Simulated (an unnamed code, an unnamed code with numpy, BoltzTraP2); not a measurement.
# SrCl2: band edges, effective masses and transport, part 3 of 3

Wanted: the gap, valleys, effective masses and constant-relaxation-time transport of SrCl2.

unnamed code; DFT LDA, scalar-relativistic, plane waves, PAW.

So far, gap on the ground-state mesh (eV): step 2 (a first look on a coarse mesh) 4.88; step 3 (relaxation) 5.10; step 4 (tight relaxation) 5.10; step 6 (effective masses) 5.10. Also hole density-of-states mass at 300 K (m_e): step 7 (Boltzmann transport at constant relaxation time) 3.53.

**8. BoltzTraP2**

A public code on the same bands checks the own sums.

This step: DFT LDA, scalar-relativistic, plane waves, PAW; rigid bands, constant relaxation time (BoltzTraP2 26.3.1).

Command:

```bash
btp2 -vv -n 2 interpolate -m 8 -e -0.2 -E 0.2 boltztrap.boltztrap
btp2 -vv -n 2 integrate interpolation.bt2 300:1000:300
```

Numbers of over 12 decimals in the logs are rounded to 6 here.

What it wrote:

```text
[... loader messages cut ...]
INFO    │ successfully loaded a VASP calculation
INFO    │ Fermi energy: 0.226825
INFO    │ Number of independent second-order linear response tensors: 1
INFO    │ Nvalence (before BANDANA) = 24.0
INFO    │ BANDANA output
INFO    │ 6 0.016204 0.065298 True
INFO    │ 7 0.040148 0.066379 True
INFO    │ 8 0.042466 0.081440 True
INFO    │ 9 0.072167 0.119278 True
INFO    │ 10 0.086124 0.119817 True
INFO    │ 11 0.089837 0.133097 True
INFO    │ 12 0.320553 0.372227 True
INFO    │ 13 0.345409 0.399055 True
INFO    │ 14 0.345409 0.412377 True
INFO    │ 15 0.399822 0.454885 True
INFO    │ Nvalence (after BANDANA chops off low and high lying bands) = 12.0
INFO    │ there are 104 irreducible k points in the input
INFO    │ 832 irreducible k points have been requested
INFO    │ 48 unique rotations
INFO    │ 39936 total k points in the sphere
INFO    │ 1012 irreducible k points have been generated
INFO    │ the interpolation took 0.23 s
INFO    │ about to save the results to <dir>
INFO    │ saving the results took 0.113 s
INFO    │ successfully loaded a BT2 calculation
INFO    │ Fermi energy: 0.226825
INFO    │ sucessfully loaded interpolation.bt2
INFO    │ rebuilding the bands took 1.34 s
INFO    │ computing the DOS took 0.829 s
INFO    │ smoothing the DOS took 0.000981 s
INFO    │ Temperatures: [300. 600. 900.]
INFO    │ Fermi level from DFT: 0.226825
INFO    │ Refined Fermi level: 0.226806
INFO    │ Intrinsic chemical potential for each T: [0.22680594 0.22680594 0.22680594]
INFO    │ Chemical potentials: [0.04263427 0.04310894 0.04358361 0.04405828 0.04453295 0.04500762
INFO    │  ...
INFO    │ computing the FD moments took 0.488 s
INFO    │ trace output file: interpolation.trace
INFO    │ conductivity/seebeck output file: interpolation.condtens
INFO    │ Hall coefficient output file: interpolation.halltens
INFO    │ JSON output file: interpolation.btj
```

It took 8.5 s on 2 threads of Arm Neoverse N1, shared host; peak memory 0.51 GiB.

Resolved: 1.6 or more steps of the interpolation mesh to the thermal or Fermi wavevector, and some 400 points in the thermal shell; interpolated between the rows of .condtens and .halltens to the stated doping; x, y and z agree. Transport, by row:

```csv
T (K),"doping (cm^-3, + holes)",mu - E_VBM (eV),S x (uV/K),sigma/tau x (1/(Ω m s)),kappa_e/tau x (W/(m K s)),"R_H xyz, B along z (cm³/C)",resolved by the mesh
300,-1.00e21,5.325,-46.6,3.80e19,2.65e14,-0.00646,yes
300,-3.00e20,5.203,-98.8,1.19e19,7.86e13,-0.0212,yes
300,-1.00e20,5.14,-163.9,3.98e18,2.51e13,-0.0629,no
300,-3.00e19,5.095,-254.2,1.21e18,7.21e12,-0.208,yes
300,-1.00e19,5.063,-344.5,4.04e17,2.37e12,-0.622,yes
300,-1.00e18,5.001,-540.7,4.05e16,2.36e11,-6.21,yes
300,1.00e18,0.1327,664.9,2.72e16,1.51e11,3.08,yes
300,1.00e19,0.0727,467,2.72e17,1.52e12,0.307,yes
300,3.00e19,0.0433,373.4,8.15e17,4.57e12,0.102,yes
300,1.00e20,0.0086,272.8,2.72e18,1.54e13,0.0305,yes
300,3.00e20,-0.0296,185.8,8.21e18,4.74e13,0.00995,yes
300,1.00e21,-0.0916,103.2,2.71e19,1.65e14,0.00276,yes
600,-1.00e21,5.314,-91.9,3.70e19,4.74e14,-0.00649,yes
600,-3.00e20,5.18,-166.6,1.16e19,1.39e14,-0.0213,yes
600,-1.00e20,5.098,-249.4,3.92e18,4.56e13,-0.0636,yes
600,-3.00e19,5.027,-348.2,1.18e18,1.36e13,-0.211,yes
600,-1.00e19,4.968,-441.4,3.94e17,4.51e12,-0.634,yes
600,-1.00e18,4.847,-639.1,3.94e16,4.49e11,-6.34,yes
600,1.00e18,0.3227,751.6,2.60e16,2.71e11,2.69,yes
600,1.00e19,0.2034,553.5,2.60e17,2.73e12,0.268,yes
600,3.00e19,0.1459,459.1,7.80e17,8.20e12,0.0893,yes
600,1.00e20,0.0813,356.2,2.60e18,2.75e13,0.0266,yes
600,3.00e20,0.018,264.2,7.74e18,8.33e13,0.00867,yes
600,1.00e21,-0.0658,169.1,2.50e19,2.87e14,0.00239,yes
900,-1.00e21,5.293,-127.5,3.54e19,6.15e14,-0.00655,yes
900,-3.00e20,5.141,-213.3,1.12e19,1.86e14,-0.0216,yes
900,-1.00e20,5.037,-301.6,3.78e18,6.18e13,-0.0645,yes
900,-3.00e19,4.937,-402.9,1.14e18,1.85e13,-0.214,yes
900,-1.00e19,4.85,-496.8,3.80e17,6.17e12,-0.643,yes
900,-1.00e18,4.67,-694.9,3.80e16,6.16e11,-6.43,yes
900,1.00e18,0.5383,810.9,2.35e16,3.94e11,2.26,yes
900,1.00e19,0.3595,612.7,2.35e17,3.97e12,0.225,yes
900,3.00e19,0.2738,518.2,7.03e17,1.19e13,0.0749,yes
900,1.00e20,0.1788,415.2,2.34e18,3.98e13,0.0223,yes
900,3.00e20,0.089,322.5,6.95e18,1.20e14,0.00725,yes
900,1.00e21,-0.0196,225.8,2.24e19,4.03e14,0.00198,yes
```

Where its mesh resolves the carriers it lies within 4 µV/K of the own sums, in the mean over directions.

**9. Transport again, with the gap or the interpolation changed**

Another number of star functions tests whether the interpolation has settled.

This step: DFT LDA, scalar-relativistic, plane waves, PAW (unnamed code with numpy post-processing).

This step gave:

```
hole density-of-states mass at 300 K : 3.54 m_e, all valleys
```

Mean of the diagonal. Seebeck coefficient against n-type doping:

| n-type doping (cm^-3) | 300 K (μV/K) | 600 K (μV/K) | 900 K (μV/K) |
| --- | --- | --- | --- |
| 1.0e17 | -742 | -838 | -894 |
| 1.0e18 | -544 | -640 | -695 |
| 3.0e18 | -450 | -546 | -601 |
| 1.0e19 | -348 | -442 | -497 |
| 3.0e19 | -257 | -349 | -403 |
| 1.0e20 | -165 | -250 | -302 |
| 3.0e20 | -98.6 | -167 | -213 |
| 1.0e21 | -48.5 | -92 | -127 |

Mean of the diagonal. The Seebeck coefficient by p-type doping:

```csv
p-type doping (cm^-3),300 K (μV/K),600 K (μV/K),900 K (μV/K)
1.0e17,865,950,1009
1.0e18,667,752,811
3.0e18,572,657,716
1.0e19,469,553,612
3.0e19,375,459,518
1.0e20,273,356,415
3.0e20,186,264,322
1.0e21,103,169,225
```

Settings: bands on 14×14×14 points, 1566 star functions (12 a point), sums on 120×120×120; no shift of the gap.

For p-type 1e18 cm⁻³ at 900 K the Seebeck coefficient goes from 811 to 811 µV/K.

**10. Summary of results**

| Quantity | Value |
| --- | --- |
| gap | 5.101 eV, direct |
| valence-band maximum | X |
| conduction-band minimum | X |
| electron masses (mₑ) | 0.594, 0.594, 0.916 |
| electron valleys | 3 |
| hole masses (mₑ) | 0.382, 3.47, 3.47 |
| hole valleys | 3 |
| Seebeck coefficient at 300 K, n-type 1e19 cm⁻³ (x, y, z) | -348, -348, -348 µV/K |
| Seebeck coefficient at 300 K, p-type 1e19 cm⁻³ (x, y, z) | 469, 469, 469 µV/K |

SrCl2 has a direct gap of 5.10 eV at this level, from X to X, with conductivity masses of 0.67 mₑ (from the curvature) for electrons and 0.94 mₑ for holes. The conduction valley is anisotropic: its heaviest mass is 1.5 times its lightest. A second conduction valley lies only 0.073 eV higher and fills at high doping or temperature. At 1e20 cm⁻³ and 300 K the power factor over τ is larger for holes, by a factor of 1.9; equal relaxation times are assumed, which favours heavy bands. BoltzTraP2 and the finer own interpolation differ by 0 µV/K in the median over 35 shared points, 4 at most. Between 1e17 and 1e18 cm⁻³ the Seebeck coefficient of holes falls by 198 µV/K, the (k/e) ln 10 = 198 µV/K a decade of a non-degenerate gas. Holes in wide-gap halides tend to trap themselves and hop, and such crystals are hard to dope, so the p-type rows are formal. The order of the valleys is fragile: by their volume potentials in LDA the Γ valley drops below the X valley at a volume change of about +1.5 %, while the starting entry lies at +8.0 %, beyond that point. Semilocal functionals usually give gaps that are too small, and light masses that are too light along with them. Spin–orbit coupling is left out, which can shift and split bands of the heavier elements.

[Launcher and loader lines and one remark on files are left out of these logs.]

[Logs are printed without paths, hosts, clocks, repeated set-up lines and the standing remarks that a program may print on its own settings, such as how far it seeks lower states.]

[Hosts, paths, dates, database ids (printed as entryN), source tags and the programs' standing remarks are cut or masked in the printed files.]
